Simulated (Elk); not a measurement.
# Which kernel shows the exciton? All-electron spectra of Li3OCl (Pm-3m)

Wanted: ε₂ and ε(0) of Li3OCl (Pm-3m) at five levels, with cost.

Program: Elk 11.2.3 (patched build). Level of theory: PBEsol with a scissors shift, linear response and BSE, all-electron APW+lo. Results are calculated unless marked as measured.

Most raw output is cut from this account.

## (1) Starting point

It takes space group Pm-3m (No. 221, cubic). The conventional cell has a = 3.908 Å, b = 3.908 Å, c = 3.908 Å, α = 90.00°, β = 90.00°, γ = 90.00°. Nearest to Li lie 2 O at 1.95 Å and 8 Li at 2.76 Å and 4 Cl at 2.76 Å. Cl has 12 Li at 2.76 Å nearest. Nearest to O lie 6 Li at 1.95 Å. Farther neighbours and most contacts between anions are not listed.

The cell and positions are those that the Materials Project relaxed with its own functionals (PBE, PBE+U or r2SCAN), kept fixed.

## (2) Ground state

Contents of elk.in:

```
tasks
  0

xctype
  22

rgkmax
  8.5

gmaxvr
  18.0

lmaxapw
  10

lmaxo
  8

nxlo
  2

lorbcnd
  .true.

autolinengy
  .true.

tshift
  .false.

ngridk
  6 6 6

swidth
  0.0005

maxscl
  80

sppath
  './'

avec
  7.3856865327 0.0000000000 0.0000000000
  0.0000000000 7.3856865327 0.0000000000
  0.0000000000 0.0000000000 7.3856865327

atoms
  3
  'Li.in'
  3
  0.0000000000 0.5000000000 0.5000000000
  0.5000000000 0.0000000000 0.5000000000
  0.5000000000 0.5000000000 0.0000000000
  'Cl.in'
  1
  0.0000000000 0.0000000000 0.0000000000
  'O.in'
  1
  0.5000000000 0.5000000000 0.5000000000
```

On the command line:

```bash
$ OMP_NUM_THREADS=4 elk > log
```

Wall time 68 s (4 threads of Arm Neoverse V1, shared host); peak memory 0.36 GiB; 4.2 min of CPU time.

Gap 4.61 eV, least direct gap 4.71 eV on this mesh.

## (3) TB09 potential

The TB09 potential is fitted to give wider gaps than a GGA at the cost of a density functional; the difference of the two least direct gaps sets the scissors shift.

elk.in: that of step 2 with these lines changed.

```diff
@@ -4,3 +4,3 @@
 xctype
-  22
+  100 208 12
 
@@ -18,9 +18,3 @@
 
-nxlo
-  2
-
 lorbcnd
-  .true.
-
-autolinengy
   .true.
@@ -37,3 +31,12 @@
 maxscl
-  80
+  35
+
+mixtype
+  3
+
+epspot
+  1.e-5
+
+epsengy
+  1.0
```

On the command line:

```bash
$ OMP_NUM_THREADS=4 elk > log
```

Wall time 2.5 min (4 threads); peak memory 0.35 GiB.

Gap 6.87 eV, least direct gap 7.16 eV on this mesh. The potential's own target was not met, but the gap had settled. The shift taken is 2.447 eV.

## (4) Shifted mesh for spectra

Spectra converge faster on a mesh shifted off the symmetry points, so the states are solved again there.

elk.in: that of step 3 with these lines changed.

```diff
@@ -4,3 +4,3 @@
 xctype
-  100 208 12
+  22
 
@@ -18,3 +18,9 @@
 
+nxlo
+  2
+
 lorbcnd
+  .true.
+
+autolinengy
   .true.
@@ -25,3 +31,3 @@
 ngridk
-  6 6 6
+  4 4 4
 
@@ -31,12 +37,9 @@
 maxscl
-  35
+  80
 
-mixtype
-  3
+vkloff
+  0.05 0.15 0.25
 
-epspot
-  1.e-5
-
-epsengy
-  1.0
+nempty
+  10
```

On the command line:

```bash
$ OMP_NUM_THREADS=4 elk > log
```

Wall time 3.4 min (4 threads); peak memory 0.46 GiB.

Gap 4.73 eV, least direct gap 4.81 eV on this mesh.

## (5) Independent particles

The simplest spectrum: a sum over transitions, no local fields.

elk.in: that of step 4 with these lines changed.

```diff
@@ -1,3 +1,4 @@
 tasks
-  0
+  120
+  121
 
@@ -33,8 +34,2 @@
 
-swidth
-  0.0005
-
-maxscl
-  80
-
 vkloff
@@ -44,2 +39,20 @@
   10
+
+swidth
+  0.00551
+
+scissor
+  0.08992
+
+gmaxrf
+  2.5
+
+wplot
+  323 100 0
+  0.0 0.5939
+
+optcomp
+  1 1
+  2 2
+  3 3
```

On the command line:

```bash
$ OMP_NUM_THREADS=4 elk > log
```

Wall time 5 s (4 threads); peak memory 0.22 GiB; 18 s of CPU time.

ε(0) = 2.88, tallest peak 5.59 at 10.36 eV.

## (6) RPA with local fields

Local fields come in through the Hartree kernel.

elk.in: that of step 5 with these lines changed.

```diff
@@ -1,4 +1,3 @@
 tasks
-  120
-  121
+  320
 
@@ -47,3 +46,3 @@
 gmaxrf
-  2.5
+  1.5
 
@@ -57,2 +56,5 @@
   3 3
+
+fxctype
+  1
```

On the command line:

```bash
$ OMP_NUM_THREADS=4 elk > log
```

The job ended after 24 s (4 threads; peak memory 0.27 GiB; 92 s of CPU time).

ε(0) = 2.62, tallest peak 4.57 at 10.41 eV.

## (7) Bootstrap kernel

The bootstrap kernel is long-ranged and tied to the screening, and can bind an exciton.

elk.in: that of step 6 with these lines changed.

```diff
@@ -58,3 +58,3 @@
 fxctype
-  1
+  210
```

On the command line:

```bash
$ OMP_NUM_THREADS=4 elk > log
```

It took 24 s on 4 threads; peak memory 0.27 GiB; 92 s of CPU time.

ε(0) = 3.13, tallest peak 8.53 at 8.21 eV.

## (8) Adiabatic LDA kernel

A local kernel lacks the 1/q² term that binds excitons in a solid.

elk.in: that of step 7 with these lines changed.

```diff
@@ -58,3 +58,3 @@
 fxctype
-  210
+  3
```

On the command line:

```bash
$ OMP_NUM_THREADS=4 elk > log
```

Elapsed: 27 s, on 4 threads; peak memory 0.27 GiB; 94 s of CPU time.

ε(0) = 2.70, tallest peak 4.82 at 10.41 eV.

## (9) Inverse dielectric matrix

The static inverse dielectric matrix screens the electron-hole attraction in the next steps.

elk.in: that of step 8 with these lines changed.

```diff
@@ -1,3 +1,3 @@
 tasks
-  320
+  180
 
@@ -46,3 +46,3 @@
 gmaxrf
-  1.5
+  2.5
 
@@ -56,5 +56,2 @@
   3 3
-
-fxctype
-  3
```

On the command line:

```bash
$ OMP_NUM_THREADS=4 elk > log
```

It took 6.9 min on 4 threads; peak memory 0.27 GiB.

## (10) BSE

Light makes an electron and a hole together. The Bethe-Salpeter equation adds their screened attraction and their exchange, in a window of bands around the gap.

elk.in: that of step 9 with these lines changed.

```diff
@@ -1,3 +1,5 @@
 tasks
-  180
+  185
+  186
+  187
 
@@ -57,2 +59,8 @@
 
+nvbse
+  4
+
+ncbse
+  4
+
 sppath
```

On the command line:

```bash
$ OMP_NUM_THREADS=4 elk > log
```

Run time: 2.9 min. Hardware: 4 threads; peak memory 0.3 GiB; 13 min of CPU time.

ε(0) = 2.41, tallest peak 6.82 at 6.60 eV; lowest state 6.291 eV.

The ε₂, BSE has structure finer than the step of the table below, so its rows give means over 0.5 eV, whole bins alone (the curve runs from 0 to 16.1 eV). Peaks (eV: height): 6.60: 6.82, 7.15: 4.99, 8.06: 4.66.

Broadening 0.15 eV; scissors 2.45 eV from TB09; shifted mesh; transition window only; mean of xx, yy and zz. Limits: finite bands, cutoff and mesh; coarse k mesh; exciton not shown settled in the k mesh. Table of ε₂, BSE by photon energy; means over each step:

photon energy (eV), ε₂, BSE and a bar:
```
      0.5       0.00 
      1.0       0.01 
      1.5       0.01 
      2.0       0.02 
      2.5       0.02 
      3.0       0.03 
      3.5       0.05 
      4.0       0.06 
      4.5       0.10 
      5.0       0.16 #
      5.5       0.35 ##
      6.0       1.64 ########
      6.5       5.95 ##############################
      7.0       4.19 #####################
      7.5       2.98 ###############
      8.0       4.32 ######################
      8.5       3.57 ##################
      9.0       2.55 #############
      9.5       1.88 #########
     10.0       1.24 ######
     10.5       1.00 #####
     11.0       0.88 ####
     11.5       1.11 ######
     12.0       0.90 #####
     12.5       0.73 ####
     13.0       0.41 ##
     13.5       0.22 #
     14.0       0.09 
     14.5       0.05 
     15.0       0.03 
     15.5       0.03
```

## (11) BSE, triplet (no exchange term)

elk.in: that of step 10 with these lines changed.

```diff
@@ -65,2 +65,5 @@
 
+hxbse
+  .false.
+
 sppath
```

On the command line:

```bash
$ OMP_NUM_THREADS=4 elk > log
```

Elapsed: 2.1 min, on 4 threads; peak memory 0.28 GiB; 8.9 min of CPU time.

The lowest triplet lies at 6.242 eV; without spin-orbit coupling triplets are dark, so no spectrum is read.

## (12) BSE, no direct term

elk.in: that of step 11 with these lines changed.

```diff
@@ -65,3 +65,3 @@
 
-hxbse
+hdbse
   .false.
```

On the command line:

```bash
$ OMP_NUM_THREADS=4 elk > log
```

Run time: 49 s. Hardware: 4 threads; peak memory 0.3 GiB; 4.5 min of CPU time.

ε(0) = 2.07, tallest peak 5.37 at 10.61 eV; lowest state 7.261 eV.

## (13) BSE, fewer transitions

elk.in: that of step 12 with these lines changed.

```diff
@@ -60,9 +60,6 @@
 nvbse
-  4
+  3
 
 ncbse
-  4
-
-hdbse
-  .false.
+  3
```

On the command line:

```bash
$ OMP_NUM_THREADS=4 elk > log
```

Run time: 2.3 min. Hardware: 4 threads; peak memory 0.28 GiB.

ε(0) = 1.85, tallest peak 5.37 at 6.65 eV; lowest state 6.299 eV.

## (14) BSE, beyond Tamm-Dancoff

elk.in: that of step 13 with these lines changed.

```diff
@@ -60,6 +60,9 @@
 nvbse
-  3
+  4
 
 ncbse
-  3
+  4
+
+bsefull
+  .true.
```

On the command line:

```bash
$ OMP_NUM_THREADS=4 elk > log
```

The job ended after 5 min (4 threads; peak memory 0.34 GiB; 20 min of CPU time).

ε(0) = 2.41, tallest peak 6.83 at 6.60 eV; lowest state 6.290 eV.

## (15) BSE, more valence bands than there are

elk.in: that of step 14 with these lines changed.

```diff
@@ -60,3 +60,3 @@
 nvbse
-  4
+  200
 
@@ -64,5 +64,2 @@
   4
-
-bsefull
-  .true.
```

On the command line:

```bash
$ OMP_NUM_THREADS=4 elk > log
```

Run time: 0.57 s. Hardware: 4 threads; peak memory 0.14 GiB.

The run stopped with an error after 0.57 s.

The program's words: Error(genidxbse): not enough valence states, reduce nvbse

The fault put into this input: more valence bands than there are.

## (16) The spectra together

All on the shifted 4×4×4 mesh, broadened by 0.15 eV. Times are wall times on 4 threads of Arm Neoverse V1, shared host, good to a factor of about two. BSE times leave out the screening step.

```
                          level  ε(0)  tallest peak (eV)  height  lowest state (eV)  binding (eV)     time
          independent particles  2.88              10.36    5.59                  -             -      5 s
          RPA with local fields  2.62              10.41    4.57                  -             -     24 s
               bootstrap kernel  3.13               8.21    8.53                  -             -     24 s
           adiabatic LDA kernel  2.70              10.41    4.82                  -             -     27 s
                            BSE  2.41               6.60    6.82              6.291         0.965  2.9 min
BSE, triplet (no exchange term)     -                  -       -              6.242         1.014  2.1 min
            BSE, no direct term  2.07              10.61    5.37              7.261        -0.005     49 s
         BSE, fewer transitions  1.85               6.65    5.37              6.299         0.957  2.3 min
       BSE, beyond Tamm-Dancoff  2.41               6.60    6.83              6.290         0.966    5 min
```

## (17) Results

```json
{
  "PBEsol gap": "4.61 eV",
  "TB09 gap": "6.87 eV (loop not fully converged; the shift rests on it)",
  "lowest exciton, BSE": "6.29 eV (not settled in the k mesh)",
  "kernel nearest to BSE": "bootstrap kernel"
}
```

What this shows: Judged by the weight under ε₂ up to 1 eV above the direct gap, bootstrap kernel comes nearest to BSE (62 % of it); the others hold 16 % (independent particles), 16 % (adiabatic LDA kernel) and 15 % (RPA with local fields). BSE puts the lowest exciton at 6.29 eV, 0.97 eV under the least direct gap on this mesh; one mesh cell's Coulomb term is 1.00 eV, so the binding is not shown settled. Local fields lower ε(0) from 2.88 to 2.62. BSE gives 2.41 from its narrow window of bands, against 2.07 without the direct term. No kernel puts its tallest peak under the direct gap; smaller peaks under it are not judged by this test. The variant «triplet (no exchange term)» moves the lowest state by −0.049 eV. The variant «no direct term» moves the lowest state by +0.970 eV. The variant «fewer transitions» moves the lowest state by +0.008 eV. The variant «beyond Tamm-Dancoff» moves the lowest state by under 1 meV. The mesh is coarse, so peak shapes are jagged and only trends between levels carry over. The shifted mesh breaks the symmetry, so axes that should agree can differ.

[Paths, hosts, dates, memory and timing lines, banners, echoed tables and standing remarks are left out of the program output.]

[Logs are printed without paths, hosts, clocks, repeated set-up lines and the standing remarks that a program may print on its own settings, such as how far it seeks lower states.]

[Runs of the session that timed out or met a known fault of the program may be left out.]

[Hosts, paths, dates, database ids (printed as entryN), source tags and the programs' standing remarks are cut or masked in the printed files.]
